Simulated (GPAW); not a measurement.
# NaI: accuracy against cost in an optics calculation

Aim: the cheapest settings that give the static response of NaI within 1 % of the best run.

Program: GPAW 26.7.0. Level of theory: DFT, PBE, plane-wave PAW (GPAW data sets), scalar-relativistic, RPA, optical limit. Results are calculated unless marked as measured.

## (1) Starting point

It takes space group Fm-3m (No. 225, cubic). The conventional cell has a = 6.473 Å, b = 6.473 Å, c = 6.473 Å, α = 90.00°, β = 90.00°, γ = 90.00°. I has 6 Na at 3.24 Å nearest. Nearest to Na lie 6 I at 3.24 Å. Farther neighbours and most contacts between anions are not listed.

As a file:

```cif
data_structure
_symmetry_space_group_name_H-M 'Fm-3m'
_symmetry_Int_Tables_number 225
_cell_length_a 6.4728
_cell_length_b 6.4728
_cell_length_c 6.4728
_cell_angle_alpha 90.000
_cell_angle_beta 90.000
_cell_angle_gamma 90.000
_cell_volume 271.19
loop_
_atom_site_label
_atom_site_type_symbol
_atom_site_symmetry_multiplicity
_atom_site_Wyckoff_symbol
_atom_site_fract_x
_atom_site_fract_y
_atom_site_fract_z
_atom_site_occupancy
I1 I 4 b 0.50000 0.00000 0.00000 1
Na1 Na 4 a 0.00000 0.00000 0.00000 1
```

## (2) Ground state

First the ground state: is it a metal or has it a gap?

The input, gs.py:

```python
from ase import Atoms
from ase.dft.bandgap import bandgap
from gpaw import GPAW, PW, FermiDirac

atoms = Atoms(['I', 'Na'],
              cell=[[0.000000000000, 3.236400000000, 3.236400000000],
                    [3.236400000000, 0.000000000000, 3.236400000000],
                    [3.236400000000, 3.236400000000, 0.000000000000]],
              scaled_positions=[[0.500000000000, 0.500000000000, 0.500000000000],
                                [0.000000000000, 0.000000000000, 0.000000000000]],
              pbc=[True, True, True])
atoms.calc = GPAW(mode=PW(500), xc='PBE', kpts={'size': (6, 6, 6), 'gamma': True},
                  occupations=FermiDirac(0.05), maxiter=150, txt='gs.txt')
print('energy (eV)', atoms.get_potential_energy())
print('Fermi level (eV)', atoms.calc.get_fermi_level())
print('valence electrons', atoms.calc.get_number_of_electrons())
print('gap (eV)', bandgap(atoms.calc, output=None)[0])
print('direct gap (eV)', bandgap(atoms.calc, direct=True, output=None)[0])
atoms.calc.write('gs.gpw')
```

Run with:

```
$ OMP_NUM_THREADS=1 python gs.py
```

Numbers of over 12 decimals in the logs are rounded to 6 here.

The log of the run:

```text
__  _  _
 | _ |_)|_||  |
 |__||  | ||/\| - 26.7.0

Versions:
  Python: 3.12.14
  ASE:    3.29.0
  Numpy:  2.5.5
  Scipy:  1.18.1
  Libxc:  7.0.0

Input parameters:
  mode=PW(ecut=500.0),
  kpts=MonkhorstPack(size=(6, 6, 6), gamma=True),
  maxiter=150,
  occupations=Occupations(name='fermi-dirac', width=0.05, fixmagmom=False),
  xc=XC(name='PBE')

Diagonalizing LCAO Hamiltonian
Converting LCAO to pw mode

[...]
|          1 |       -21.739 |     2.000 |
|          2 |       -21.739 |     2.000 |
[...]
|          9 |        12.404 |     0.000 |
|         10 |        12.404 |     0.000 |

Gap: 3.658 eV
Transition (v -> c):
  (s=0, k=0, n=6, [0.00, 0.00, 0.00]) -> (s=0, k=0, n=7, [0.00, 0.00, 0.00])
No difference between direct/indirect transitions

--- standard output ---
energy (eV) -5.386203
Fermi level (eV) 2.344838
valence electrons 14.0
gap (eV) 3.658056
direct gap (eV) 3.658056
[key lines of the parts left out:]
Converged in 8 steps
Free energy:      -5.386203
dipole moment: (-6.042650, -6.042650, -6.042650)  # |e|*Ang
```

Elapsed: 5.2 s, on 1 thread of Arm Neoverse V2, shared host; peak memory 0.14 GiB.

There is a gap, 3.66 eV on this mesh (points off the mesh can give less), so no carriers' term is needed.

## (3) Bands for the response

The response needs many more empty bands than the density does.

The input, nscf.py:

```python
from ase.dft.bandgap import bandgap
from gpaw import GPAW, FermiDirac

calc = GPAW('gs.gpw').fixed_density(kpts={'size': (9, 9, 9), 'gamma': True}, nbands=66, convergence={'bands': 60},
                                    occupations=FermiDirac(0.001), txt='nscf.txt')
print('gap (eV)', bandgap(calc, output=None)[0])
print('direct gap (eV)', bandgap(calc, direct=True, output=None)[0])
print('top band over the Fermi level (eV)', min(calc.get_eigenvalues(kpt=k)[59] for k in range(len(calc.get_ibz_k_points()))) - calc.get_fermi_level())
calc.write('full.gpw', mode='all')
```

Run with:

```
$ OMP_NUM_THREADS=1 python nscf.py
```

The log of the run:

```text
Diagonalizing LCAO Hamiltonian
Converting LCAO to pw mode
convergence criteria:
- Maximum integral of absolute [eigenst]ate change: 4e-08 eV^2 / valence electron
maximum number of iterations: 150

SCF iterations
|iter     |      energy | eigst |  dens |
|iter:   1||             | +4.09 |       |
|iter:   2||             | +2.84 |       |
|iter:   3||             | +1.62 |       |
[...]
|iter:  16||             | -6.99 |       |
|iter:  17||             | -7.30 |       |
|iter:  18||             | -7.61c|       |
SCF steps: 18
  __  _  _
 | _ |_)|_||  |
 |__||  | ||/\| - 26.7.0

Versions:
  Python: 3.12.14
  ASE:    3.29.0
  Numpy:  2.5.5
  Scipy:  1.18.1
  Libxc:  7.0.0

Input parameters:
  mode=PW(ecut=500.0),
  convergence={'bands': 60},
  gpts=array([24, 24, 24]),
  kpts=MonkhorstPack(size=(9, 9, 9), gamma=True),
  maxiter=150,
  nbands=66,
  occupations=Occupations(name='fermi-dirac', width=0.001, fixmagmom=False),
  parallel={},
  xc=XC(name='PBE')

--- standard output ---
gap (eV) 3.658056
direct gap (eV) 3.658056
top band over the Fermi level (eV) 39.717298
```

Elapsed: 96 s, on 1 thread; peak memory 0.22 GiB.

## (4) Dielectric function, RPA

Local fields let the induced charge screen the field inside the cell, which as a rule lowers ε, most along directions where the density is uneven.

The input, df.py:

```python
from gpaw.response.df import DielectricFunction

df = DielectricFunction('full.gpw', frequencies={'type': 'nonlinear', 'domega0': 0.03, 'omega2': 8},
                        ecut=60,
                        eta=0.15,
                        nbands=60,
                        txt='df.txt')
for direction in ['x']:
    df.get_dielectric_function(xc='RPA', direction=direction, filename=f'df_{direction}.csv')
```

Run with:

```
$ OMP_NUM_THREADS=1 python df.py
```

The log of the run:

```text
Using integrator: PointIntegrator
NonLinearFrequencyDescriptor(from 0.000 to 70.925 eV, 507 points)
Nonperiodic BCs:  [False False False]
Using integrator: PointIntegrator
NonLinearFrequencyDescriptor(from 0.000 to 70.925 eV, 507 points)
Nonperiodic BCs:  [False False False]

Calculating chi0 body with:
    Ground state adapter containing:
    Number of spins: 1
    Number of kpoints: 729
    Number of irreducible kpoints: 35
    Number of completely occupied states: 7
    Number of partially occupied states: 7

    Linear response parametrization:
    q_c: [0.0, 0.0, 0.0]
[...]
Calculating chi0 optical extensions with:
    Ground state adapter containing:
    Number of spins: 1
    Number of kpoints: 729
    Number of irreducible kpoints: 35
    Number of completely occupied states: 7
    Number of partially occupied states: 7

    Linear response parametrization:
    Number of frequency points: 507
    Planewave cutoff: 60.0
    Number of bands: 60
    Number of planewaves: 65
    Broadening (eta): 0.15
Integrating chi0 head and wings.

Symmetries of q_c:
    Direct symmetries (Uq -> q): 48
    Indirect symmetries (TUq -> q): 0
In total 48 allowed symmetries.

35 groups of equivalent kpoints. 95.198903% reduction.

Integral kind: spectral function wings
```

It took 10 s on 1 thread; peak memory 0.31 GiB.

Values under the direct gap are tails of Lorentzian lines. Table of Im ε, E ∥ x by photon energy; read off at these points:

```tsv
photon energy (eV)	Im ε, E ∥ x
0.00	0
0.50	0.00643
1.00	0.0134
1.50	0.0218
2.00	0.0327
2.50	0.0489
3.00	0.0785
3.50	0.192
4.00	0.559
4.50	0.803
5.00	1.67
5.50	2.86
5.82	5.01
6.00	4.70
6.50	4.07
7.00	3.02
7.50	3.19
8.00	3.08
8.27	3.52
8.50	3.31
9.00	2.68
9.50	2.49
10.00	1.79
10.50	1.87
11.00	1.20
11.50	1.08
12.00	0.762
12.50	0.755
13.00	0.744
13.50	0.434
14.00	0.685
14.50	0.473
```

The Im ε, E ∥ x has its highest peak at 5.82 eV. 

## (5) K-mesh of the sum at mesh points

A plain sum over mesh points converges slowly, because sharp features of the joint density of states are sampled at few places.

Changes to df.py since step 4:

```diff
@@ -5,3 +5,3 @@
                         eta=0.15,
-                        nbands=60,
+                        nbands=41,
                         txt='df.txt')
```

Each run of this series follows a band step on its own mesh, and only the first axis is run.

```tsv
k-mesh of the sum at mesh points	electronic dielectric constant ε∞, mean over x, y and z (by symmetry where fewer were run)	against the last (%)	curve against the last (%)	time	memory (GiB)
4×4×4	3.167	+4.01	33.9	21 s	0.29
5×5×5	3.077	+1.04	24.9	23 s	0.29
7×7×7	3.043	-0.08	12.9	39 s	0.29
9×9×9	3.045	+0.00	0.0	1.8 min	0.31
```

The curve's departure is the area between Im ε of a run and of the last, over the area under the last, as far as both reach. Times are for 1 thread of Arm Neoverse V2, shared host, the bands' step included.

The Im ε has structure finer than the step of the table below, so its rows give means over 0.5 eV, whole bins alone (the curve runs from 0 to 15.0 eV). Peaks (eV: height): 4×4×4 3.68: 1.55, 5.12: 4.94, 6.07: 6.62, 6.55: 5.15, 8.96: 4.48, 10.10: 4.60, 11.10: 2.68; 7×7×7 6.02: 5.70, 7.44: 4.33, 8.27: 3.35; 9×9×9 5.82: 5.02.

The runs together. Im ε against photon energy; means over each step:

```tsv
photon energy (eV)	4×4×4	7×7×7	9×9×9
0.5	0.00778	0.00649	0.00645
1.0	0.0165	0.0136	0.0135
1.5	0.0273	0.0221	0.0219
2.0	0.0428	0.0333	0.0329
2.5	0.0704	0.0504	0.0494
3.0	0.150	0.0851	0.0806
3.5	0.871	0.263	0.205
4.0	0.552	0.430	0.576
4.5	0.540	1.08	0.877
5.0	3.15	1.46	1.58
5.5	3.63	3.15	3.12
6.0	4.92	4.86	4.72
6.5	4.37	3.55	4.02
7.0	2.22	3.29	3.10
7.5	1.86	3.65	3.11
8.0	2.66	2.82	3.18
8.5	2.84	3.11	3.36
9.0	3.68	2.88	2.83
9.5	2.15	2.44	2.46
10.0	3.44	2.15	1.86
10.5	1.72	1.78	1.90
11.0	1.97	1.21	1.27
11.5	0.659	0.997	1.04
12.0	0.286	0.783	0.801
12.5	0.410	0.898	0.749
13.0	0.630	0.561	0.703
13.5	0.372	0.563	0.473
14.0	0.385	0.618	0.652
14.5	0.615	0.547	0.513
```

From 7×7×7 on, the result stays within 1 % of the last run, at 37 % of its time. The curve still moves by 13 % between the last two runs.

## (6) Number of bands

Each empty band adds transitions at higher energy and a little to the static response.

Changes to df.py since step 5:

```diff
@@ -5,3 +5,3 @@
                         eta=0.15,
-                        nbands=41,
+                        nbands=11,
                         txt='df.txt')
```

The other runs of the series differ from it in this setting alone.

```tsv
number of bands	electronic dielectric constant ε∞, mean over x, y and z (by symmetry where fewer were run)	against the last (%)	time	memory (GiB)
11 bands	2.948	-3.18	99 s	0.28
15 bands	3.01	-1.16	100 s	0.28
23 bands	3.025	-0.65	1.7 min	0.29
39 bands	3.039	-0.20	1.7 min	0.3
60 bands	3.045	+0.00	1.8 min	0.31
```

Times are for 1 thread of Arm Neoverse V2, shared host, the bands' step included.

The runs together. The Im ε by photon energy; read off at these points:

```tsv
photon energy (eV)	11 bands	23 bands	60 bands
0.0	0	0	0
0.2	0.00255	0.00252	0.00254
0.4	0.00514	0.00508	0.00512
0.6	0.00780	0.00771	0.00777
0.8	0.0106	0.0105	0.0105
1.0	0.0135	0.0133	0.0134
1.2	0.0166	0.0164	0.0166
1.4	0.0200	0.0198	0.0200
1.6	0.0238	0.0235	0.0237
1.8	0.0280	0.0277	0.0279
2.0	0.0328	0.0325	0.0327
2.2	0.0384	0.0381	0.0383
2.4	0.0451	0.0447	0.0450
2.6	0.0533	0.0529	0.0533
2.8	0.0639	0.0635	0.0639
3.0	0.0785	0.0780	0.0785
3.2	0.101	0.101	0.101
3.4	0.146	0.145	0.146
3.6	0.263	0.262	0.263
3.8	0.313	0.312	0.314
4.0	0.557	0.557	0.559
```

From 23 bands on, the result stays within 1 % of the last run, at 96 % of its time.

## (7) Local-field cutoff

This series holds local fields. The dielectric matrix grows with this cutoff, and its cost grows faster.

The input, df.py:

```python
from gpaw.response.df import DielectricFunction

df = DielectricFunction('full.gpw', frequencies={'type': 'nonlinear', 'domega0': 0.03, 'omega2': 8},
                        ecut=10,
                        eta=0.15,
                        nbands=60,
                        txt='df.txt')
for direction in ['x']:
    df.get_dielectric_function(xc='RPA', direction=direction, filename=f'df_{direction}.csv')
```

The other runs of the series differ from it in this setting alone.

```tsv
local-field cutoff	electronic dielectric constant ε∞, mean over x, y and z (by symmetry where fewer were run)	against the last (%)	main peak (eV)	curve against the last (%)	time	memory (GiB)
10 eV	3.711	+22.13	5.77	40.7	1.7 min	0.21
20 eV	3.071	+1.08	5.78	3.8	1.7 min	0.22
40 eV	3.049	+0.35	5.81	0.7	1.8 min	0.27
60 eV	3.045	+0.21	5.82	0.3	1.8 min	0.31
100 eV	3.039	+0.00	5.82	0.0	1.9 min	0.86
150 eV	3.039	+0.00	5.82	0.0	2.1 min	2
```

Times are for 1 thread of Arm Neoverse V2, shared host, the bands' step included.

The runs together. Im ε against photon energy; read off at these points:

```tsv
photon energy (eV)	10 eV	60 eV	150 eV
0.00	0	0	0
0.50	0.00909	0.00643	0.00640
1.00	0.0190	0.0134	0.0134
1.50	0.0307	0.0218	0.0217
2.00	0.0459	0.0327	0.0325
2.50	0.0681	0.0489	0.0486
3.00	0.107	0.0785	0.0780
3.50	0.242	0.192	0.191
4.00	0.678	0.559	0.554
4.50	1.00	0.803	0.794
5.00	2.25	1.67	1.65
5.50	4.45	2.86	2.83
5.77	7.34	4.95	4.90
5.82	7.23	5.01	4.97
6.00	6.56	4.70	4.68
6.50	6.03	4.07	4.07
7.00	5.49	3.02	3.02
7.38	6.16	3.12	3.12
7.50	5.91	3.19	3.19
8.00	5.44	3.08	3.07
8.50	4.55	3.31	3.31
9.00	3.00	2.68	2.68
9.50	2.32	2.49	2.49
10.00	1.81	1.79	1.79
10.50	1.40	1.87	1.87
11.00	0.854	1.20	1.20
11.50	0.883	1.08	1.08
12.00	0.763	0.762	0.760
12.50	0.712	0.755	0.755
13.00	0.603	0.744	0.743
13.50	0.541	0.434	0.433
14.00	0.674	0.685	0.683
14.50	0.531	0.473	0.471
```

From 40 eV on, the result stays within 1 % of the last run, at 83 % of its time. The whole curve is within 5 % from 20 eV on. The first run holds no local fields at all, since the cutoff lies under the shortest reciprocal vector.

## (8) Summary of results

```
k-mesh of the sum at mesh points : 7×7×7 (3.043, 39 s)
number of bands                  : 23 bands (3.025, 1.7 min)
local-field cutoff               : 40 eV (3.049, 1.8 min)
```

What this shows: Settings that hold the static response within 1 %: local-field cutoff: 40 eV; k-mesh of the sum at mesh points: 7×7×7; number of bands: 23 bands. The static response is most sensitive to the local-field cutoff, where the cheapest run is off by 22.1 %. For the whole curve within 5 %: local-field cutoff: 20 eV. Converging each setting alone doesn't prove that they hold together. Convergence concerns the numerics only. Excitons and phonon-assisted transitions are missing; PBE gaps are as a rule too small, which pulls the onset down and ε∞ up. Spin-orbit coupling is left out although heavy atoms are present. The sum runs over mesh points, so small or evenly spaced maxima can still be ripples of the mesh.

[Machine, clock and banner lines and Python warnings are left out of the logs.]

[Logs are printed without paths, hosts, clocks, repeated set-up lines and the standing remarks that a program may print on its own settings, such as how far it seeks lower states.]

[Hosts, paths, dates, database ids (printed as entryN), source tags and the programs' standing remarks are cut or masked in the printed files.]
